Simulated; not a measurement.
## MoS2 (2H monolayer): band gap by G0W0 on PBE

Wanted: the fundamental gap of MoS2 (2H monolayer) with a many-body correction, and what it costs.

Main program and level: unnamed code; PBE, then G0W0 on it, plane waves, PAW.

**Experimental background.**

- Gap 1.869 eV: optical (excitonic) direct gap at K, PL peak energy, monolayer; micro-photoluminescence, 532 nm excitation; 4.2 K; monolayer (mechanically exfoliated from natural MoS2 onto SiO2/Si) on SiO2/Si (“Temperature induced crossing in the optical bandgap of mono and bilayer MoS2 on SiO2”, 2018, pmc:5876333).

- Gap 1.7 eV: STS gap over single and lateral double sulfur vacancies; scanning tunnelling spectroscopy; 4.3 K; monolayer on graphite (“Probing the Relationship between Defects and Enhanced Mobility in MoS2 Monolayers Grown by Mo Foil”, 2024, arxiv:2405.17373).

- Gap 2.16 ± 0.02 eV: quasiparticle gap from STS, corrected for modulation broadening; scanning tunnelling spectroscopy; 5 K; monolayer (CVD-grown monolayer on epitaxial graphene) on epitaxial graphene on SiC (“Quantum-Confined Electronic States arising from Moir'e Pattern of MoS2-WSe2 Hetero-bilayers”, 2017, arxiv:1712.00116).

- Gap 2.75 eV: quasiparticle (electronic) gap from STS, without graphene; scanning tunnelling spectroscopy; 77 K; monolayer (“Slow cooling and efficient extraction of C-exciton hot carriers in MoS2 monolayer”, 2017, pmc:5227064).

- Gap 1.832 eV: direct optical gap from PL peak (exciton emission); photoluminescence; monolayer (as-grown CVD monolayer on SiO2/Si) on SiO2/Si (“Spectral functions of CVD grown MoS2 monolayers after chemical transfer onto Au surface”, 2020, arxiv:2008.02548).

This is a selection; 32 further reports are not listed.

### Step 1. Starting point

The cell holds 3 atoms: 1 Mo and 2 S. Cell: a = 3.185 Å, b = 3.185 Å, c = 33.500 Å, α = 90.0°, β = 90.0°, γ = 120.0°. Vacuum lies along c.

The start is a generated structure, not a measured one. At the settings of the band run the largest force is still 0.10 eV/Å. The default PAW set here is soft_2. Its files were made with PBE. The Coulomb interaction is cut off across the vacuum.

### Step 2. Relaxation

A relaxation at this level of theory: leftover forces would pass straight into the levels.

This step: DFT, PBE with D3(BJ) dispersion, plane waves, PAW.

File input.yaml:

```yaml
crystal:
  lattice:
    - [3.185, 0.0, 0.0]
    - [-1.5925, 2.7582909111, 0.0]
    - [0.0, 0.0, 33.5]
  atoms:
    - { symbol: Mo, position: [0.3333333333, 0.6666666667, 0.5] }
    - { symbol: S, position: [0.6666666667, 0.3333333333, 0.5468656717] }
    - { symbol: S, position: [0.6666666667, 0.3333333333, 0.4531343283] }
  periodic: [true, true, false]
kpoints:
  mp_grid: { grid: [9, 9, 1] }
hamiltonian:
  xc: pbe
  dispersion: d3bj
scf:
  occupations: { method: fermi_dirac, width: 0.02 }
relax:
  f_tol: 0.01
  max_steps: 100
  cell: {}
output:
  write_density: true
  write_potential: true
  elf: true
  volumetric_format: npy
```

On the command line:

```sh
$ dft run input.yaml --threads 3 --pin off --max-ram 64512MiB --backend cuda --events-out ev --progress --plain --runs-dir out --devices 1 --max-vram 24GiB  # rebuilt from the run's record
```

Numbers of over 12 decimals in the logs are rounded to 6 here.

The log of the run:

```text
GPUs: using 1 of 1 available (devices: 1).
Engine: dft, x86_64-unknown-linux-gnu
Pseudopotentials: kind: paw
Pseudopotential: Mo, paw, valence charge 14, recommended cutoff 420 eV (normal), Mo.paw
Pseudopotential: S, paw, valence charge 6, recommended cutoff 420 eV (normal), S.paw
Functional definition: PBE
  parameter kappa = 0.804
  parameter beta = 0.066725
  exchange = pbe_x(kappa = kappa, mu = beta*pi^2/3)
  correlation = pbe_c(beta = beta)
device memory: the entry about to start is reckoned to put 1.4 GiB on a device that reports 41.5 GiB free (of which the cap on the GPU budget leaves the run 24.0 GiB)
GPU FFT provider: cuFFT
GPU libraries: cuBLAS 13.8.2, cuFFT 12.4.0, cuSOLVER 12.3.4
Crystal: 3 atoms, lattice volume = 294.303 Å³
Basis set: ecut = 420 eV, 5787 PW (Γ), exchange–correlation on 48×48×450 points (8 copies of the dense FFT grid, shifted against one another)
Bands: 17, of which v1, the nominal top of the filled ones, is band 13 counted from 1 (12 counted from 0)
Symmetry: 12 space group operations
Space group: P-6m2 (ITA 187), of the structure as read, at distance tolerance 6.7e-5 Å
k-points: 12 of 81 (time reversal used)
Non-local potential: Mo, projectors of the file, l = 0: 3, l = 1: 2, l = 2: 2, l = 3: 1
Non-local potential: S, projectors of the file, l = 0: 2, l = 1: 2, l = 2: 2
PAW form: soft (Blöchl's): semilocal exchange-correlation on the pseudo side does not see the compensation charge
PAW one-centre angular grid: Mo, 590 points (default); XC on 64 Gauss nodes
PAW one-centre angular grid: S, 110 points (default); XC on 64 Gauss nodes
Initial density: superposition of atomic densities (neutral atoms: chi_scale 0, normalization atom), corrected by the library's trained network
Initial wavefunctions: pseudopotential atomic-orbital guess
GPU buffer pool allocated for 129600 grid points (all kernels)
GPU transforms: local potential and band sums: pruned to the plane-wave sphere, on 24×24×225
Functional: x = pbe(κ = 0.804, μ = 0.219515), c = pbe(β = 0.066725)
SCF iter   1: F=—  HF=-6763.742656 eV  |F-HF|=—  |Δ(HF+E_count)|=         —  Δρ=2.29e-3  dr2=4.50e-3  ethr=1.77e-3  ⟨swp⟩=15.6  Hψ=2127  notcnv=0
preconditioner: auto → Resta (q_TF=auto, 1.821 Å⁻¹)  ε∞=2.3  [insulator: Δε(μ)=1.686 eV  Ē_g=7.982 eV  σ=0.020 eV  W_gap=1.00  n_scr=18 (ndim 8)  ℏωp=9.2 eV  f_vac=0.787  D(μ)=0.00/eV (n_scr^D=0)  ε∞_Penn≈2.3  vacuum switching on, ρ_ref=4.6e-3 e/Å³]
SCF iter   2: F=—  HF=-6763.749373 eV  |F-HF|=—  |Δ(HF+E_count)|=   6.72e-3  Δρ=1.29e-3  dr2=2.12e-3  ethr=1.73e-5  ⟨swp⟩=4.0  Hψ=690  notcnv=0
SCF iter   3: F=—  HF=-6763.752056 eV  |F-HF|=—  |Δ(HF+E_count)|=   2.68e-3  Δρ=7.76e-4  dr2=2.71e-3  ethr=8.14e-6  ⟨swp⟩=3.5  Hψ=505  notcnv=0
SCF iter   4: F=—  HF=-6763.752288 eV  |F-HF|=—  |Δ(HF+E_count)|=   2.32e-4  Δρ=4.48e-5  dr2=4.79e-6  ethr=8.14e-6  ⟨swp⟩=2.6  Hψ=327  notcnv=0
SCF iter   5: F=—  HF=-6763.752358 eV  |F-HF|=—  |Δ(HF+E_count)|=   7.00e-5  Δρ=2.29e-5  dr2=1.65e-6  ethr=1.84e-8  ⟨swp⟩=4.1  Hψ=542  notcnv=0
SCF iter   6: F=—  HF=-6763.752359 eV  |F-HF|=—  |Δ(HF+E_count)|=   1.13e-6  Δρ=6.16e-6  dr2=1.82e-7  ethr=6.35e-9  ⟨swp⟩=3.8  Hψ=447  notcnv=0
SCF iter   7: F=-6763.752359 eV  HF=-6763.752359 eV  |F-HF|=4.93e-9  |Δ(HF+E_count)|=   7.55e-8  Δρ=1.99e-6  dr2=1.26e-8  ethr=3.85e-10  ⟨swp⟩=14.5  Hψ=1965  notcnv=0
SCF 1 converged in 7 iterations: F = -6763.752359 eV  dr2 = 1.26e-8
  greatest PAW one-centre occupation: 0.998 electrons in one spin orbital (limit 2), on the Mo atom at site 0 (counted from 0), in its partial waves of l = 0
relax step   1: F+E_penalty+E_count = -6763.75235931 eV  Δ(F+E_penalty+E_count) = +0.000e0 eV  max|allowed force component| = 2.381e-1 eV/Å  Δτ_max = 0.0000 Å  P = -2.061 N/m  Ω = 294.303 Å³  fix = [c, alpha, beta]  reactions: c -0.000 N/m  (7 SCF iters, dr2 threshold 1.00e-7 eV, accepted)
[...]
relax step   2: F+E_penalty+E_count = -6763.76413110 eV  Δ(F+E_penalty+E_count) = -1.177e-2 eV  max|allowed force component| = 7.342e-3 eV/Å  Δτ_max = 0.0009 Å  P = +0.181 N/m  Ω = 287.931 Å³  energy of the carried Pulay correction = +1.270e-4 eV  fix = [c, alpha, beta]  reactions: c +0.000 N/m  (6 SCF iters, dr2 threshold 3.00e-7 eV, accepted)
[...]
relax step   3: F+E_penalty+E_count = -6763.76422179 eV  Δ(F+E_penalty+E_count) = -9.069e-5 eV  max|allowed force component| = 1.502e-2 eV/Å  Δτ_max = 0.0026 Å  P = -0.008 N/m  Ω = 288.722 Å³  energy of the carried Pulay correction = +1.111e-4 eV  fix = [c, alpha, beta]  reactions: c -0.000 N/m  (6 SCF iters, dr2 threshold 4.72e-8 eV, accepted)
[...]
relax step   4: F+E_penalty+E_count = -6763.76424069 eV  Δ(F+E_penalty+E_count) = -1.890e-5 eV  max|allowed force component| = 1.075e-3 eV/Å  Δτ_max = 0.0011 Å  P = -0.004 N/m  Ω = 288.599 Å³  energy of the carried Pulay correction = +1.136e-4 eV  fix = [c, alpha, beta]  reactions: c -0.000 N/m  (5 SCF iters, dr2 threshold 1.41e-8 eV, accepted)
[...]
relax step   5: F+E_penalty+E_count = -6763.76412870 eV  Δ(F+E_penalty+E_count) = +1.120e-4 eV  max|allowed force component| = 1.035e-3 eV/Å  Δτ_max = 0.0000 Å  P = -0.004 N/m  Ω = 288.599 Å³  fix = [c, alpha, beta]  reactions: c -0.000 N/m  stress off target by 3.64e-3 N/m on what of the cell is left free  SCF on the basis re-selected at this cell (its energy is not comparable with the rows above)  (6 SCF iters)
basis re-selected at this cell: Δ(F+E_penalty+E_count) = +1.120e-4 eV, ΔP = +0.000 N/m vs the last step (what re-selecting the basis moved, of the pressure what is left beyond the Pulay correction that the steps carried, after the strain that the cell walked since its last selection, with what the two solves' SCF thresholds leave and, on support functions, any second-order correction that the steps lacked; it is no m [...]
SCF converged after 6 iterations
Free energy (F): -6763.764129 eV
Harris-Foulkes:  -6763.764129 eV  (|F-HF|=2.91e-11)
Internal energy: -6763.764129 eV  (E = F + TS)
E sigma→0 (E₀):  -6763.764129 eV
Fermi energy:    -5.031723 eV
--- Per-component energies (eV) ---
  E_band       = -575.829747
  E_kinetic    = 656.243389
  E_local      = -51089.279167  (includes V_loc(G=0)·N_el)
  E_nonlocal   = 199.139234
  E_hartree    = 25108.228575
  E_xc         = -378.539304
  E_vxc        = -405.024298  (∫ρ·V_xc dr)
  E_paw        = -4401.550670  (= ΣΔE_a)
  E_vpaw       = -153.366198  (= ΣTr[D̂ρ^β])
  E_aug_tail   = 0.000039  (compensation charges beyond the density's cutoff)
  E_ewald      = 23142.951024
  E_disp       = -0.957249  (pairwise vdW)
  E_smearing   = -0.000000  (= −TS)
  E_closure    = 0.000000  (closes the sum)
  Σ components = -6763.764129   (vs F -6763.764129, Δ=0.00e0)
--- Forces (eV/Å), atoms counted from 1 ---
  atom   1  Mo     0.00000000     0.00000000     0.00000000
  atom   2  S     -0.00000000     0.00000000    -0.00103529
  atom   3  S      0.00000000     0.00000000     0.00103529
  max |Σ_I F_I| component: 1.36e-16 eV/Å
--- 2D stress c σ (N/m, compression-positive) ---
       -0.003645      -0.000000       0.000000
        0.000000      -0.003645       0.000000
        0.000000       0.000000      -0.000000
  P = ½ c Tr σ = -0.0036 N/m
--- Band table (eV; the first three rows and the last of 12) ---
[... rows of the band table ...]
--- Relaxed structure (4 steps of the walk, 4 accepted, 1 SCFs on fresh bases) ---
  F+E_penalty+E_count = -6763.76412870 eV   max|allowed force component| = 1.035e-3 eV/Å   (the final SCF, on the basis selected at the relaxed cell)
  cell:  # Å, volume = 288.5988 Å³
    - [3.153984, -1.721714244547067e-18, 0]
    - [-1.576992, 2.731431, 0]
    - [0, 0, 33.5]
  atoms:
    - { symbol: Mo, position: [0.333333, 0.666667, 0.500000] }
    - { symbol: S, position: [0.666667, 0.333333, 0.546792] }
    - { symbol: S, position: [0.666667, 0.333333, 0.453208] }
```

Wall time 8.1 s (1 × NVIDIA H100 80GB HBM3 (shared by 3 runs) with 3 threads of AMD EPYC 7R13 (Zen 3), shared host); peak memory 1 GiB; 9.5 s of CPU time.

Relaxation path:

| step | energy less that of the first step (eV) | largest force component (eV/Å) | volume (Å³) |
| --- | --- | --- | --- |
| 1 | 0.0000 | 0.2381 | 294.30 |
| 2 | -0.0118 | 0.0073 | 287.93 |
| 3 | -0.0119 | 0.0150 | 288.72 |
| 4 | -0.0119 | 0.0011 | 288.60 |
| 5* | -0.0118 | 0.0010 | 288.60 |

Relaxation steps marked * repeat the geometry before them on a plane-wave basis chosen anew for their cell, so energy and pressure can jump there.

Forces are held to the 12 operations that the run works with; a distortion that breaks them can't arise in this run.

| cell as run | before | after | change |
| --- | --- | --- | --- |
| a (Å) | 3.185 | 3.154 | -1.0 % |
| b (Å) | 3.185 | 3.154 | -1.0 % |

The relaxed structure:

```xyz
3
Lattice="3.1540 0.0000 0.0000 -1.5770 2.7314 0.0000 0.0000 0.0000 33.5000" Properties=species:S:1:pos:R:3
Mo    0.0000    1.8210   16.7500
S     1.5770    0.9105   18.3175
S     1.5770    0.9105   15.1825
```

### Step 3. The PBE band structure

Levels along a band path, at the cheap level, show where the edges lie and whether the meshes to come will hold them.

This step: DFT, PBE, plane waves, PAW.

The cell differs from the one that the last finished run ended in (c 33.500 → 29.500 Å).

File input.yaml:

```yaml
crystal:
  lattice:
    - [3.1539843535, 0.0, 0.0]
    - [-1.5769921768, 2.7314305733, 0.0]
    - [0.0, 0.0, 29.5]
  atoms:
    - { symbol: Mo, position: [0.3333333333, 0.6666666667, 0.5] }
    - { symbol: S, position: [0.6666666667, 0.3333333333, 0.5531363812] }
    - { symbol: S, position: [0.6666666667, 0.3333333333, 0.4468636188] }
  periodic: [true, true, false]
kpoints:
  mp_grid: { grid: [9, 9, 1] }
  band_path:
    path:
      - [0, 0, 0]
      - [0.5, 0, 0]
      - [0.3333333333333, 0.3333333333333, 0]
      - [0, 0, 0]
    npoints: 6
hamiltonian:
  xc: pbe
scf:
  occupations: { method: fermi_dirac, width: 0.02 }
  n_extra_bands: 5
output:
  eigenvalues: true
  forces: true
  stress: true
  write_density: true
  write_potential: true
  elf: true
  volumetric_format: npy
```

The log of the run:

```text
[...]
GPUs: using 1 of 1 available (devices: 1).
[...]
GPU FFT provider: cuFFT
GPU libraries: cuBLAS 13.8.2, cuFFT 12.4.0, cuSOLVER 12.3.4
Crystal: 3 atoms, lattice volume = 254.139 Å³
Basis set: ecut = 420 eV, 4935 PW (Γ), exchange–correlation on 48×48×400 points (8 copies of the dense FFT grid, shifted against one another)
Bands: 18, of which v1, the nominal top of the filled ones, is band 13 counted from 1 (12 counted from 0)
Symmetry: 12 space group operations
[...]
k-points: 12 of 81 (time reversal used)
[...]
GPU buffer pool allocated for 115200 grid points (all kernels)
[...]
SCF iter   1: F=—  HF=-6762.797485 eV  |F-HF|=—  |Δ(HF+E_count)|=         —  Δρ=2.54e-3  dr2=6.04e-3  ethr=1.77e-3  ⟨swp⟩=17.4  Hψ=2322  notcnv=0
[...]
SCF iter   8: F=-6762.806882 eV  HF=-6762.806882 eV  |F-HF|=3.90e-8  |Δ(HF+E_count)|=   4.73e-7  Δρ=4.79e-6  dr2=2.97e-8  ethr=3.85e-10  ⟨swp⟩=25.1  Hψ=2862  notcnv=0
SCF 1 converged in 8 iterations: F = -6762.806882 eV  dr2 = 2.97e-8
[...]
NSCF: frozen V_eff on 19 k-points, pencils in batches of 32, up to order 80
SCF converged after 8 iterations
Free energy (F): -6762.806882 eV
[...]
Internal energy: -6762.806882 eV  (E = F + TS)
E sigma→0 (E₀):  -6762.806882 eV
Fermi energy:    -5.031512 eV
[...]
--- Forces (eV/Å), atoms counted from 1 ---
  atom   1  Mo    -0.00000000    -0.00000000     0.00000000
  atom   2  S      0.00000000    -0.00000000     0.10340119
  atom   3  S     -0.00000000    -0.00000000    -0.10340119
  max |Σ_I F_I| component: 1.11e-16 eV/Å
--- 2D stress c σ (N/m, compression-positive) ---
        1.849811       0.000000       0.000000
        0.000000       1.849811       0.000000
        0.000000       0.000000       0.000000
  P = ½ c Tr σ = 1.8498 N/m
--- Band table (eV; the first three rows and the last of 12) ---
[... rows of the band table ...]
```

The job ended after 4.9 s (1 × NVIDIA H100 80GB HBM3 (shared by 3 runs) with 3 threads; peak memory 1 GiB; 5.3 s of CPU time).

This step gave:

```
filled bands                    : 13
gap                             : 1.777 eV
valence top at                  : K
conduction bottom at            : K
least direct gap                : 1.777 eV
cell height                     : 29.5 Å
thickness between outer atoms   : 3.135 Å
ionisation potential (top face) : 5.920 eV
electron affinity (top face)    : 4.143 eV
```

The gap is direct, at (0.333, 0.333, 0.000).

Electronic bands along the path, in eV, zero at the top of the highest nominally filled band:

| point | band 10 | band 11 | band 12 | band 13 | band 14 | band 15 | band 16 | band 17 |
| --- | --- | --- | --- | --- | --- | --- | --- | --- |
| Γ | -1.85 | -1.45 | -1.45 | -0.08 | 2.84 | 2.84 | 3.08 | 3.08 |
| halfway | -2.46 | -1.72 | -1.35 | -0.76 | 2.17 | 2.41 | 2.96 | 3.86 |
| M | -3.15 | -1.93 | -0.90 | -0.64 | 2.35 | 2.85 | 3.91 | 4.38 |
| halfway | -3.16 | -2.35 | -1.93 | -0.30 | 2.23 | 3.13 | 3.51 | 4.47 |
| K | -3.55 | -2.92 | -2.20 | 0.00 | 1.78 | 3.04 | 3.62 | 5.00 |
| halfway | -3.22 | -1.94 | -1.05 | -0.80 | 1.93 | 2.54 | 2.73 | 4.25 |
| Γ | -1.85 | -1.45 | -1.45 | -0.08 | 2.84 | 2.84 | 3.08 | 3.08 |

The electronic bands as a text plot (rows in eV, shown from -4.1 to 3.0 only):

```
    2.9 |+++++    +++       ++++++                 ++++    ++++++
    2.6 |  +++++++      ++++                   ++++++++++++++++
    2.3 |     ++++++++++++++++++++++           ++++    ++++
    2.0 |                           ++++   ++++    ++++
    1.7 |                               +++
    1.4 |
    1.1 |
    0.8 |
    0.5 |
    0.2 |
   -0.1 |*****                      *******                ******
   -0.4 |     ****            ******       ****        ****
   -0.7 |         ***   ******                 ********
   -1.0 |     ****   *********                     ************
   -1.3 |  ***    ******      **               ****
   -1.6 |*****    ******        **                         ******
   -1.9 |**   ****      **************     ****    ****        **
   -2.2 |  *******                    *****            ****
   -2.5 |*****    ***             **           ****    **********
   -2.8 |            ***                ***
   -3.1 |     ****      ****************   ****    ********
   -3.4 |                             **   ********
   -3.7 |         ***                   ***************
   -4.0 |            **********************
         Γ                   M           K                      Γ
```

Electrostatic potential energy in the ca plane at fractional y = 0.333, with atoms of S within 0.2 Å of it. With pseudopotentials it is smooth inside the atoms' cores, unlike the true potential.

Values in eV, 5 rows by 16 columns, each cell a mean:
```
  0   0   0   0   0   0  -9 -30 -10 -11 -30  -8   0   0   0   0
  0   0   0   0   0   0 -17 -38 -14 -15 -38 -16   0   0   0   0
  0   0   0   0   0   0  -9 -30 -11 -11 -30  -8   0   0   0   0
  0   0   0   0   0   0  -2  -6 -15 -14  -6  -2   0   0   0   0
  0   0   0   0   0   0  -2  -5 -15 -14  -5  -2   0   0   0   0
```
Columns run along c (16.0 Å, from fractional 0.20 to 0.74 of the cell; values clipped at the 3rd and 97th percentile), rows up along a (3.2 Å). Atoms in or near the plane, at fractional coordinates: S at (0.55, 0.67), S at (0.45, 0.67).

ELF in the ca plane at fractional y = 0.333, with atoms of S within 0.2 Å of it. It is the smooth field of the valence electrons, not physical close to the nuclei.

Ten even steps from '0' (0.00) to '9' (0.95), each cell a mean:
```
00000000000000136888886312588898742000000000
00000000000001368997467523774599974100000000
00000000000001368995037523750289975200000000
00000000000000258997577423675699974100000000
00000000000000125788886312578888631000000000
00000000000000001234542232235542100000000000
00000000000000000001211243112110000000000000
00000000000000001345653222246553200000000000
```
Columns run along c (16.0 Å, from fractional 0.20 to 0.74 of the cell), rows up along a (3.2 Å). Atoms in or near the plane, at fractional coordinates: S at (0.55, 0.67), S at (0.45, 0.67).

(Continued in part 2 of 2.)

[Paths, hosts, dates, memory and timing lines, banners, echoed tables and standing remarks are left out of the program output.]

[Logs are printed without paths, hosts, clocks, repeated set-up lines and the standing remarks that a program may print on its own settings, such as how far it seeks lower states.]

[Runs of the session that timed out or met a known fault of the program may be left out.]

[Cells called generated may have been cut or substituted from an entry of the Crystallography Open Database or the Materials Project.]

[Hosts, paths, dates, database ids (printed as entryN), source tags and the programs' standing remarks are cut or masked in the printed files.]
